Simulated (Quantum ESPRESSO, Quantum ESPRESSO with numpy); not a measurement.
**What limits the mobility in ZnCdS2**

Estimate the carrier mobilities of ZnCdS2 from masses, dielectric constants, phonons and deformation potentials. The cell was relaxed beforehand at this level; its volume lies 8.6 % under that of the starting entry.

Main program and level: Quantum ESPRESSO 7.5; DFT LDA, scalar-relativistic, plane waves, GBRV ultrasoft pseudopotentials.

## Step 1: The structure

Symmetry: P3m1, No. 156, trigonal system. Conventional cell: a = 3.885 Å, b = 3.885 Å, c = 6.461 Å, α = 90.00°, β = 90.00°, γ = 120.00°. Zn has 4 S at 2.29 to 2.35 Å nearest. Nearest to Cd lie 4 S at 2.46 to 2.48 Å. Nearest to S lie 3 Zn at 2.35 Å and 1 Cd at 2.48 Å. S has 1 Zn at 2.29 Å and 3 Cd at 2.46 Å nearest. Farther neighbours and most contacts between anions are not listed.

Structure file:

```cif
data_structure
_symmetry_space_group_name_H-M 'P3m1'
_symmetry_Int_Tables_number 156
_cell_length_a 3.8847
_cell_length_b 3.8847
_cell_length_c 6.4614
_cell_angle_alpha 90.000
_cell_angle_beta 90.000
_cell_angle_gamma 120.000
_cell_volume 84.45
loop_
_atom_site_label
_atom_site_type_symbol
_atom_site_symmetry_multiplicity
_atom_site_Wyckoff_symbol
_atom_site_fract_x
_atom_site_fract_y
_atom_site_fract_z
_atom_site_occupancy
Zn1 Zn 1 a 0.00000 0.00000 0.99898 1
Cd1 Cd 1 b 0.33333 0.66667 0.50811 1
S1 S 1 b 0.33333 0.66667 0.89200 1
S2 S 1 a 0.00000 0.00000 0.35292 1
```

## Step 2: Ground state

The self-consistent density of the unstrained cell, on which its band runs build.

scf.in reads:

```
&control
   calculation = 'scf'
   prefix = 'x'
   outdir = './tmp'
   pseudo_dir = './pseudo'
   tprnfor = .true.
   tstress = .true.
/
&system
   ibrav = 0
   nat = 4
   ntyp = 3
   ecutwfc = 45.0
   ecutrho = 270.0
   occupations = 'fixed'
   nbnd = 24
/
&electrons
   conv_thr = 1.0d-12
   mixing_beta = 0.7
   electron_maxstep = 100
/
ATOMIC_SPECIES
 Zn     65.3800  Zn.upf
 Cd    112.4140  Cd.upf
 S      32.0600  S.upf
CELL_PARAMETERS angstrom
     3.884714198    0.000000000    0.000000000
    -1.942357099    3.364261182    0.000000000
     0.000000000    0.000000000    6.461391916
ATOMIC_POSITIONS crystal
 Zn     0.000000000   0.000000000   0.998975194
 Cd     0.333333333   0.666666667   0.508112944
 S      0.333333333   0.666666667   0.891995653
 S      0.000000000   0.000000000   0.352916208
K_POINTS automatic
 9 9 4 0 0 0
```

On the command line:

```sh
> OMP_NUM_THREADS=1 mpirun -n 4 pw.x -nk 4 -in scf.in > scf.out
```

The log of the run:

```text
Program PWSCF v.7.5

     This program is part of the open-source Quantum ESPRESSO suite
     for quantum simulation of materials; please cite
         "P. Giannozzi et al., J. Phys.:Condens. Matter 21 395502 (2009);
         "P. Giannozzi et al., J. Phys.:Condens. Matter 29 465901 (2017);
         "P. Giannozzi et al., J. Chem. Phys. 152 154105 (2020);
     in publications or presentations arising from this work. More details at

     Message from routine setup:
[...]
Computing stress (Cartesian axis) and pressure

     negative rho (up, down):  2.003E-02 0.000E+00
          total   stress  (Ry/bohr**3)                   (kbar)     P=        1.25
   0.00000863   0.00000000   0.00000000            1.27        0.00        0.00
   0.00000000   0.00000863   0.00000000            0.00        1.27        0.00
   0.00000000   0.00000000   0.00000817            0.00        0.00        1.20

     Writing all to output data dir ./tmp/x.save/ :
     XML data file, charge density, pseudopotentials, collected wavefunctions

   JOB DONE.
[key lines of the parts left out:]
!    total energy              =    -624.13939985 Ry
convergence has been achieved in  16 iterations
```

Run time: 21 s. Hardware: 4 MPI ranks of Intel Xeon Platinum 8488C (Sapphire Rapids), shared host; peak memory 0.11 GiB.

This step gave:

| Item | Value |
| --- | --- |
| free energy | -8491.8491 eV |
| energy per atom | -2122.9623 eV |
| volume per atom | 21.11 Å³ |
| pressure | 0.1247 GPa |
| gap on the ground-state mesh | 1.266 eV |

At this level the gap is 1.27 eV on the k-mesh of the self-consistent run, which can miss the band edges.

## Step 3: Effective masses

The curvature is taken from levels at small steps around each extremum, in 13 directions and at two step lengths.

bands.in reads:

```
&control
  verbosity = 'high'
   calculation = 'bands'
   prefix = 'x'
   outdir = './tmp'
   pseudo_dir = './pseudo'
/
&system
  nbnd = 32
   ibrav = 0
   nat = 4
   ntyp = 3
   ecutwfc = 45.0
   ecutrho = 270.0
   occupations = 'fixed'
/
&electrons
  diago_full_acc = .true.
  diago_thr_init = 1.0d-9
   conv_thr = 1.0d-12
   mixing_beta = 0.7
   electron_maxstep = 100
/
ATOMIC_SPECIES
 Zn     65.3800  Zn.upf
 Cd    112.4140  Cd.upf
 S      32.0600  S.upf
CELL_PARAMETERS angstrom
     3.884714198    0.000000000    0.000000000
    -1.942357099    3.364261182    0.000000000
     0.000000000    0.000000000    6.461391916
ATOMIC_POSITIONS crystal
 Zn     0.000000000   0.000000000   0.998975194
 Cd     0.333333333   0.666666667   0.508112944
 S      0.333333333   0.666666667   0.891995653
 S      0.000000000   0.000000000   0.352916208
K_POINTS crystal
 106
   0.000000000  0.000000000  0.000000000 1
   0.004946172 -0.002473086  0.000000000 1
   0.000000000  0.004283510  0.000000000 1
   0.000000000  0.000000000  0.008226900 1
   0.003497472  0.001280163  0.000000000 1
   0.003497472 -0.004777635  0.000000000 1
   0.003497472 -0.001748736  0.005817297 1
   0.003497472 -0.001748736 -0.005817297 1
      [... 98 more points cut here ...]
```

On the command line:

```sh
> OMP_NUM_THREADS=1 mpirun -n 4 pw.x -nk 4 -in bands.in > bands.out
```

The log of the run:

```text
[banner, memory and clock lines left out]
Program PWSCF v.7.5

     Atomic positions and unit cell read from directory:
     ./tmp/x.save/

     Message from routine setup:
     using ibrav=0 with symmetry is DISCOURAGED, use correct ibrav instead

     G-vector sticks info

     bravais-lattice index     =            0
     lattice parameter (alat)  =       7.3410  a.u.
     unit-cell volume          =     569.8643 (a.u.)^3
     number of atoms/cell      =            4
     number of atomic types    =            3
     number of electrons       =        44.00
[...]
k = 0.0049 0.0000 0.0000 (  2925 PWs)   bands (ev):

[...]
k = 0.0000 0.0049 0.0000 (  2925 PWs)   bands (ev):

[...]
k = 0.0000 0.0000 0.0049 (  2925 PWs)   bands (ev):

[...]
[... levels at further points cut ...]
          k = 0.0107-0.0107-0.0107 (  2921 PWs)   bands (ev):

[...]
1.2266   5.5693   5.5783   6.3846   6.6834   6.6975   7.9904   9.5302
    12.6805  12.6930  12.7991  14.3337  14.3437  15.0465  16.4719  16.4872

     XML data file, pseudopotentials, collected wavefunctions
```

The job ended after 26 s (4 MPI ranks; peak memory 0.09 GiB; 1.7 min of CPU time).

Numbers from this step:

| Property | Result |
| --- | --- |
| gap | 1.266 eV |
| least direct gap at the extrema | 1.266 eV |

Principal masses from central differences at 0.008 and 0.03 1/Å; none where several bands meet, where no mass tensor could be fitted or where the gap at the point is too small for a parabola; 0.04 and 0.08 1/Å away from Γ, extrapolated to zero step, since the plane-wave count jumps with k. Band extrema:

```
      band  point  k1  k2  k3  valleys in the zone  degeneracy  E - E_VBM (eV)  direct gap there (eV)  m1 (m_e)  m2 (m_e)  m3 (m_e)  DOS mass of one valley (m_e)  conductivity mass (m_e)  non-parabolicity (1/eV)
conduction      Γ   0   0   0                    1           1           1.266                  1.266     0.132     0.141     0.141                         0.138                    0.138                        -
   valence      Γ   0   0   0                    1           2               0                  1.266         -         -         -                             -                        -                        -
```

The refined gap is 1.266 eV, within a few meV of the value on the ground-state mesh.

## Step 4: Deformation potentials

Levels of different cells share no zero. Differences between bands need none; single edges are taken against the potential at the nuclei and a deep semicore band.

This step: DFT LDA, scalar-relativistic, plane waves, GBRV ultrasoft pseudopotentials (Quantum ESPRESSO with numpy post-processing).

This step gave:

- modulus for uniform scaling (Voigt): 75.5 GPa
- conduction volume potential: -6.134 eV, from the deepest semicore band
- valence volume potential: -3.435 eV, from the deepest semicore band
- bulk modulus: 74.5 GPa
- volume deformation potential of the gap: -2.699 eV, dE_gap/dlnV
- pressure coefficient of the gap: 30.4 meV/GPa

Central differences at +-0.01; hydro per unit volume strain; mean over a degenerate set; potential at the nuclei: smooth potential under a Gaussian of 0.2 Å, mean over atoms; neither reference gives absolute potentials. Deformation, by row:

```
strain        band  point  kx (Å⁻¹)  ky (Å⁻¹)  kz (Å⁻¹)  dE/d(strain), from the electrostatic potential at the nuclei (eV)  the same from the deepest semicore band (eV)  lowest branch less the mean (eV)  highest branch less the mean (eV)
 hydro  conduction      Γ         0         0         0                                                              -5.29                                        -6.134                                 -                                  -
 hydro     valence      Γ         0         0         0                                                             -2.591                                        -3.435                                 0                                  0
    zz  conduction      Γ         0         0         0                                                              -6.53                                        -7.416                                 -                                  -
    zz     valence      Γ         0         0         0                                                             -0.824                                         -1.71                                 0                                  0
```

One per cent more volume, by uniform scaling, moves the gap of 1.27 eV by -27 meV.

## Step 5: Linear response at Γ

The response to fields and displacements at Γ gives ε∞, the Born charges and the optical modes.

This step: DFT LDA, scalar-relativistic, plane waves, GBRV ultrasoft pseudopotentials (Quantum ESPRESSO 7.5).

ph.in reads:

```
phonons
&inputph
   prefix = 'x'
   outdir = './tmp'
   fildyn = 'g.dyn'
   tr2_ph = 1.0d-16
   epsil = .true.
/
0.000000000 0.000000000 0.000000000
```

scf.in is that of step 2.

On the command line:

```sh
> OMP_NUM_THREADS=1 mpirun -n 4 ph.x -nk 4 -in ph.in > ph.out
```

The log of the run:

```text
[banner, memory and clock lines left out]
Program PHONON v.7.5

     ./tmp/x.save/

     IMPORTANT: XC functional enforced from input :
     Exchange-correlation= PZ
                           (   1   1   0   0   0   0   0)
     Any further DFT definition will be discarded
     Please, verify this is what you really want

     G-vector sticks info

     negative rho (up, down):  2.003E-02 0.000E+00
     Reading collected, re-writing distributed wavefunctions in ./tmp/

     Number and degeneracy of irreps per q-point
       N         xq(1)         xq(2)         xq(3)   N irreps
[...]
**************************************************************************

     Mode symmetry, C_3v (3m)   point group:

     freq (   1-   1) =         -6.1  [cm-1]   --> A_1  L_1        I+R
     freq (   2-   3) =         -5.2  [cm-1]   --> E    L_3        I+R
     freq (   4-   5) =         52.2  [cm-1]   --> E    L_3        I+R
     freq (   6-   6) =        173.0  [cm-1]   --> A_1  L_1        I+R
     freq (   7-   8) =        258.6  [cm-1]   --> E    L_3        I+R
     freq (   9-  10) =        274.2  [cm-1]   --> E    L_3        I+R
     freq (  11-  11) =        274.9  [cm-1]   --> A_1  L_1        I+R
     freq (  12-  12) =        338.8  [cm-1]   --> A_1  L_1        I+R
```

Wall time 18 min (4 MPI ranks); peak memory 0.14 GiB; 74 min of CPU time.

ε∞:

```
6.45 0.00 0.00
0.00 6.45 0.00
0.00 0.00 6.72
```

Born charge (rows field, columns displacement), before the sum rule (e), principal values of the symmetric part by kind of site:

```
atom  atoms with these values    low  middle   high   mean
 Zn1                        1   1.97    1.97   2.01   1.98
 Cd2                        1   1.94    1.94   2.16   2.01
  S3                        1  -2.04   -2.04  -1.94  -2.00
  S4                        1  -2.25   -1.90  -1.90  -2.01
```

In full for S4:

```
-1.90  0.00  0.00
 0.00 -1.90  0.00
 0.00  0.00 -2.25
```

Normalised displacements of the dynamical-matrix file; no sum rule. Modes at Γ, with each element's share of the kinetic energy (negative means imaginary):

```
mode  frequency (cm⁻¹)     symmetry  Zn %  Cd %  S %
   1              -6.1  A_1 L_1 I+R    27    47   27
   2              -5.2    E L_3 I+R    27    47   26
   3              -5.2    E L_3 I+R    27    47   26
   4              52.2    E L_3 I+R    44    34   22
   5              52.2    E L_3 I+R    44    34   22
   6             173.0  A_1 L_1 I+R    52    43    5
   7             258.6    E L_3 I+R    27     3   70
   8             258.6    E L_3 I+R    27     3   70
   9             274.2    E L_3 I+R     3    16   82
  10             274.2    E L_3 I+R     3    16   82
  11             274.9  A_1 L_1 I+R    16    10   74
  12             338.8  A_1 L_1 I+R     5     0   94
```

Displacements in mode 5 (52.2 cm⁻¹), the largest set to 1:
```
Zn1 -1.00  0.00  0.00
Cd2  0.68  0.00  0.00
S3  -0.88  0.00  0.00
S4   0.53  0.00  0.00
```

Displacements in mode 8 (258.6 cm⁻¹), the largest set to 1:
```
Zn1 -0.47  0.00  0.00
Cd2 -0.12  0.00  0.00
S3   1.00  0.00  0.00
S4   0.40  0.00  0.00
```

The principal values of the ε∞ are 6.45, 6.45 and 6.72. Mean Born charge (rows field, columns displacement), before the sum rule: Zn1 1.98, Cd2 2.01, S3 -2.00, S4 -2.01 e.

## Step 6: dynmat.x

The dynamical matrix is diagonalised with the sum rule, and the modes' dipoles give the ionic part of the static constant.

dynmat.in reads:

```
&input
   fildyn = 'g.dyn'
   asr = 'simple'
   fileig = 'dynmat.eig'
   lperm = .true.
/
```

On the command line:

```sh
> dynmat.x -in dynmat.in > dynmat.out
```

The log of the run:

```text
[banner, memory and clock lines left out]
Program DYNMAT v.7.5

     Reading Dynamical Matrix from file g.dyn
     ...Force constants read
     ...epsilon and Z* read
     A direction for q was not specified:TO-LO splitting will be absent

     Polarizability (A^3 units)
     multiply by 0.351256 for Clausius-Mossotti correction
        36.625546    0.000000    0.000000
         0.000000   36.625546    0.000000
         0.000000    0.000000   38.449732

     IR activities are in (D/A)^2/amu units

# mode   [cm-1]    [THz]      IR
    1     -0.00   -0.0000    0.0000
[...]
freq (    8) =       7.753368 [THz] =     258.624510 [cm-1]
[...]
freq (    9) =       8.222986 [THz] =     274.289276 [cm-1]
[...]
freq (   10) =       8.222986 [THz] =     274.289276 [cm-1]
[...]
freq (   11) =       8.243060 [THz] =     274.958877 [cm-1]
[...]
freq (   12) =      10.158460 [THz] =     338.849764 [cm-1]
[...]
( -0.000000   0.000000    -0.000000   0.000000    -0.558342   0.000000   )
 (  0.000000   0.000000     0.000000   0.000000     0.812437   0.000000   )
 **************************************************************************
```

Elapsed: 0.73 s, on 1 thread; peak memory 0.14 GiB.

Unit eigenvectors of the mass-weighted matrix after the sum rule; no LO-TO term. Modes at Γ, with each element's share of the kinetic energy:

```
mode  frequency (cm⁻¹)     symmetry  Zn %  Cd %  S %
   1               0.0  A_1 L_1 I+R    27    46   27
   2               0.0    E L_3 I+R    27    46   27
   3               0.0    E L_3 I+R    27    46   27
   4              52.4    E L_3 I+R    43    34   22
   5              52.4    E L_3 I+R    43    34   22
   6             173.1  A_1 L_1 I+R    52    43    5
   7             258.6    E L_3 I+R    27     3   70
   8             258.6    E L_3 I+R    27     3   70
   9             274.3    E L_3 I+R     2    16   82
  10             274.3    E L_3 I+R     2    16   82
  11             275.0  A_1 L_1 I+R    16    10   74
  12             338.8  A_1 L_1 I+R     5     0   94
```

Each mode apart, no LO-TO term. Lines of the infrared spectrum (strongest = 100):

```
position (cm⁻¹)  lines merged        label  IR intensity, relative
             52             2    E L_3 I+R                     0.0
            173             1  A_1 L_1 I+R                     0.2
            259             2    E L_3 I+R                     100
            274             2    E L_3 I+R                      14
            275             1  A_1 L_1 I+R                      59
            339             1  A_1 L_1 I+R                     5.4
```

ε₀ (ions relaxed, fixed cell):

```
9.33 0.00 0.00
0.00 9.33 0.00
0.00 0.00 9.56
```

The highest mode in this list at Γ, 338.8 cm⁻¹, is mostly motion of S (94 % of the kinetic energy). The strongest infrared line lies at 259 cm⁻¹ (E L_3 I+R), followed by 275 (A_1 L_1 I+R) and 274 (E L_3 I+R).

(Part 1 of 2 ends here.)

[Launcher and loader lines and one remark on files are left out of these logs.]

[Logs are printed without paths, hosts, clocks, repeated set-up lines and the standing remarks that a program may print on its own settings, such as how far it seeks lower states.]

[Hosts, paths, dates, database ids (printed as entryN), source tags and the programs' standing remarks are cut or masked in the printed files.]
